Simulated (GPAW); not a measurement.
# Co3Sn2S2: which magnetic order is lowest

Aim: find out whether Co3Sn2S2 carries moments, and which collinear order costs least.

Method: PBE; plane waves with GPAW's PAW setups, scalar-relativistic, in GPAW 26.7.0.

Report form: the programs' logs are mostly left out.

### Step 1. Starting point

The structure is trigonal, space group R-3m (No. 166). The conventional cell has a = 5.357 Å, b = 5.357 Å, c = 13.127 Å, α = 90.00°, β = 90.00°, γ = 120.00°. Co has 2 S at 2.17 Å nearest. Sn has 6 Co at 2.68 Å and 2 S at 2.85 Å nearest. Nearest to Sn lie 6 Co at 2.68 Å and 6 S at 3.16 Å. S has 3 Co at 2.17 Å and 4 Sn at 2.85 to 3.16 Å nearest. Farther neighbours and most contacts between anions are not listed.

Coordinates:

```
Co Sn S
1.0
     2.67869    1.54655    4.37580
    -2.67869    1.54655    4.37580
     0.00000   -3.09309    4.37580
Co Sn S
3 2 2
Direct
  0.00000 0.00000 0.50000
  0.50000 0.00000 0.00000
  0.00000 0.50000 0.00000
  0.50000 0.50000 0.50000
  0.00000 0.00000 0.00000
  0.28300 0.28300 0.28300
  0.71700 0.71700 0.71700
```

### Step 2. Run 1 (ferro +++)

The parallel start comes first: it fits the smallest cell, keeps the most symmetry and shows whether parallel moments form.

The input, order1.py:

```python
import json
import numpy as np
from ase import Atoms
from ase.parallel import paropen, parprint
from gpaw import GPAW

atoms = Atoms(['Co', 'Co', 'Co', 'Sn', 'Sn', 'S', 'S'],
    cell=[[2.678695, 1.54654528, 4.3758],
         [-2.678695, 1.54654528, 4.3758],
         [0.0, -3.09309056, 4.3758]],
    scaled_positions=[[0.0, 0.0, 0.5],
         [0.5, 0.0, 0.0],
         [0.0, 0.5, 0.0],
         [0.5, 0.5, 0.5],
         [0.0, 0.0, 0.0],
         [0.283, 0.283, 0.283],
         [0.717, 0.717, 0.717]],
    pbc=True,
    magmoms=[2.0, 2.0, 2.0, 0.0, 0.0, 0.0, 0.0])
atoms.calc = GPAW(mode={'name': 'pw', 'ecut': 550},
    xc='PBE',
    kpts={'size': (8, 8, 8), 'gamma': True},
    occupations={'name': 'fermi-dirac', 'width': 0.05},
    convergence={'density': 1e-05, 'energy': 1e-05},
    maxiter=200,
    symmetry={'tolerance': 1e-4},
    txt='order1.txt')
e = atoms.get_potential_energy(force_consistent=True)
res = {'free_energy': e, 'energy_sigma0': atoms.get_potential_energy(), 'fermi_energy': atoms.calc.get_fermi_level()}
res['moments'] = atoms.get_magnetic_moments().tolist()
res['total'] = atoms.get_magnetic_moment()
parprint('site moments (muB):', np.round(res['moments'], 3))
parprint(f"total moment: {res['total']:.3f} muB")
parprint(f'free energy: {e:.6f} eV')
atoms.calc.write('order1.gpw')
with paropen('results.json', 'w') as f:
    json.dump(res, f)
```

The run is started by

```console
> OMP_NUM_THREADS=1 mpirun -n 4 gpaw python order1.py > order1.log
```

The job ended after 75 s (4 MPI ranks of Intel Xeon 6975P-C (Granite Rapids), shared host; peak memory 1.3 GiB; 5 min of CPU time).

Spin moment in the augmentation sphere by atom:

| atom | spin moment in the augmentation sphere (μB) |
| --- | --- |
| Co1 | 0.345 |
| Co2 | 0.345 |
| Co3 | 0.345 |
| Sn4 | -0.005 |
| Sn5 | -0.011 |
| S6 | 0.007 |
| S7 | 0.007 |

This step gave:

```yaml
magnetization: 0.9670 μB
final_state: ferromagnetic
```

After 15 cycles the largest moment stands at 0.345 μB.

### Step 3. Start 2: antiferro q=(0,0,1/2) +-+-+-

An opposed order shows whether the pairs that it reverses prefer unlike signs.

The cell is doubled to 14 atoms to hold this order. Its mesh is chosen so that both cells sample the same points.

The input, order2.py:

```python
import json
import numpy as np
from ase import Atoms
from ase.parallel import paropen, parprint
from gpaw import GPAW

atoms = Atoms(['Co', 'Co', 'Co', 'Co', 'Co', 'Co', 'Sn', 'Sn', 'Sn', 'Sn', 'S', 'S', 'S', 'S'],
    cell=[[2.678695, 1.54654528, 4.3758],
         [-2.678695, 1.54654528, 4.3758],
         [0.0, -6.18618112, 8.7516]],
    scaled_positions=[[0.0, 0.0, 0.25],
         [0.0, 0.0, 0.75],
         [0.5, 0.0, 0.0],
         [0.5, 0.0, 0.5],
         [0.0, 0.5, 0.0],
         [0.0, 0.5, 0.5],
         [0.5, 0.5, 0.25],
         [0.5, 0.5, 0.75],
         [0.0, 0.0, 0.0],
         [0.0, 0.0, 0.5],
         [0.283, 0.283, 0.1415],
         [0.283, 0.283, 0.6415],
         [0.717, 0.717, 0.3585],
         [0.717, 0.717, 0.8585]],
    pbc=True,
    magmoms=[2.0, -2.0, 2.0, -2.0, 2.0, -2.0, 0.0, 0.0, 0.0, 0.0, 0.0, 0.0, 0.0, 0.0])
atoms.calc = GPAW(mode={'name': 'pw', 'ecut': 550},
    xc='PBE',
    kpts={'size': (8, 8, 4), 'gamma': True},
    occupations={'name': 'fermi-dirac', 'width': 0.05},
    convergence={'density': 1e-05, 'energy': 1e-05},
    maxiter=200,
    symmetry={'tolerance': 1e-4},
    txt='order2.txt')
e = atoms.get_potential_energy(force_consistent=True)
res = {'free_energy': e, 'energy_sigma0': atoms.get_potential_energy(), 'fermi_energy': atoms.calc.get_fermi_level()}
res['moments'] = atoms.get_magnetic_moments().tolist()
res['total'] = atoms.get_magnetic_moment()
parprint('site moments (muB):', np.round(res['moments'], 3))
parprint(f"total moment: {res['total']:.3f} muB")
parprint(f'free energy: {e:.6f} eV')
atoms.calc.write('order2.gpw')
with paropen('results.json', 'w') as f:
    json.dump(res, f)
```

The run is started by

```console
> OMP_NUM_THREADS=1 mpirun -n 4 gpaw python order2.py > order2.log
```

Run time: 18 min. Hardware: 4 MPI ranks; peak memory 2.8 GiB; 71 min of CPU time.

Spin moment in the augmentation sphere by atom:

| atom | spin moment in the augmentation sphere (μB) |
| --- | --- |
| Co1 | 0.000 |
| Co2 | 0.000 |
| Co3 | 0.141 |
| Co4 | -0.141 |
| Co5 | 0.141 |
| Co6 | -0.141 |
| Sn7 | 0.000 |
| Sn8 | 0.000 |
| Sn9 | -0.003 |
| Sn10 | 0.003 |
| S11 | 0.003 |
| S12 | -0.003 |
| S13 | -0.003 |
| S14 | 0.003 |

Numbers from this step:

```yaml
magnetization: 0 μB
final_state: weakly magnetic
```

The moments seeded on 6 Co atoms fell under 0.15 μB.

It lies 9.47 meV a seeded atom over the first start.

### Step 4. Start 3: no spin polarisation

This run holds no moments, which gives a state to set the others against.

The input, nospin.py:

```python
import json
import numpy as np
from ase import Atoms
from ase.parallel import paropen, parprint
from gpaw import GPAW

atoms = Atoms(['Co', 'Co', 'Co', 'Sn', 'Sn', 'S', 'S'],
    cell=[[2.678695, 1.54654528, 4.3758],
         [-2.678695, 1.54654528, 4.3758],
         [0.0, -3.09309056, 4.3758]],
    scaled_positions=[[0.0, 0.0, 0.5],
         [0.5, 0.0, 0.0],
         [0.0, 0.5, 0.0],
         [0.5, 0.5, 0.5],
         [0.0, 0.0, 0.0],
         [0.283, 0.283, 0.283],
         [0.717, 0.717, 0.717]],
    pbc=True)
atoms.calc = GPAW(mode={'name': 'pw', 'ecut': 550},
    xc='PBE',
    kpts={'size': (8, 8, 8), 'gamma': True},
    occupations={'name': 'fermi-dirac', 'width': 0.05},
    convergence={'density': 1e-05, 'energy': 1e-05},
    maxiter=200,
    symmetry={'tolerance': 1e-4},
    txt='nospin.txt')
e = atoms.get_potential_energy(force_consistent=True)
res = {'free_energy': e, 'energy_sigma0': atoms.get_potential_energy(), 'fermi_energy': atoms.calc.get_fermi_level()}
parprint(f'free energy: {e:.6f} eV')
atoms.calc.write('nospin.gpw')
with paropen('results.json', 'w') as f:
    json.dump(res, f)
```

The run is started by

```console
> OMP_NUM_THREADS=1 mpirun -n 4 gpaw python nospin.py > nospin.log
```

Elapsed: 32 s, on 4 MPI ranks; peak memory 1.1 GiB; 2.1 min of CPU time.

Numbers from this step:

| Property | Result |
| --- | --- |
| final state | non-magnetic (no spin polarisation) |

It lies 9.59 meV a seeded atom over the first start.

### Step 5. Energies of the orders

These are free energies at a smearing of 0.05 eV, so its entropy term is in the differences. They are divided by the number of seeded atoms, so that cells of unlike size compare. Wavevectors q in the names are fractions of the reciprocal vectors of the first run's cell.

Orders:

| start | final state | typed order kept | energy over the lowest (meV a seeded atom) | largest site moment (μB) | net moment (μB a primitive cell) | mesh matched | CPU time (s) |
| --- | --- | --- | --- | --- | --- | --- | --- |
| ferro +++ | ferromagnetic | yes | 0 | 0.3455 | 0.967 | yes | 298.4 |
| antiferro q=(0,0,1/2) +-+-+- | weakly magnetic | no | 9.473 | 0.1411 | 0 | yes | 4258 |
| no spin polarisation | non-magnetic | - | 9.586 | 0 | 0 | yes | 127 |

### Step 6. Results

```
lowest state found                 : ferromagnetic (typed ferro +++)
largest site moment                : 0.345 μB
next state                         : weakly magnetic, 9.47 meV a seeded atom higher
energy gained by spin polarisation : 9.59 meV a seeded atom
```

The lowest state found is ferromagnetic, reached from the start ferro +++, with moments up to 0.345 μB. The next state costs 9.5 meV a seeded atom. Spin polarisation gains little. 1 start left the typed pattern (a sign turned or a seeded moment died), so such an energy belongs to the state reached, not the one typed. This is the lowest of 3 finished starts, no proof of the ground state.

[Logs and program files are shortened in this print: banners, set-up blocks, solver, clock and traceback lines can be left out without a mark of their own.]

[Logs are printed without paths, hosts, clocks, repeated set-up lines and the standing remarks that a program may print on its own settings, such as how far it seeks lower states.]

[Hosts, paths, dates, database ids (printed as entryN), source tags and the programs' standing remarks are cut or masked in the printed files.]

[Where a cell is said to come from a database of computed structures, the database is the Materials Project.]
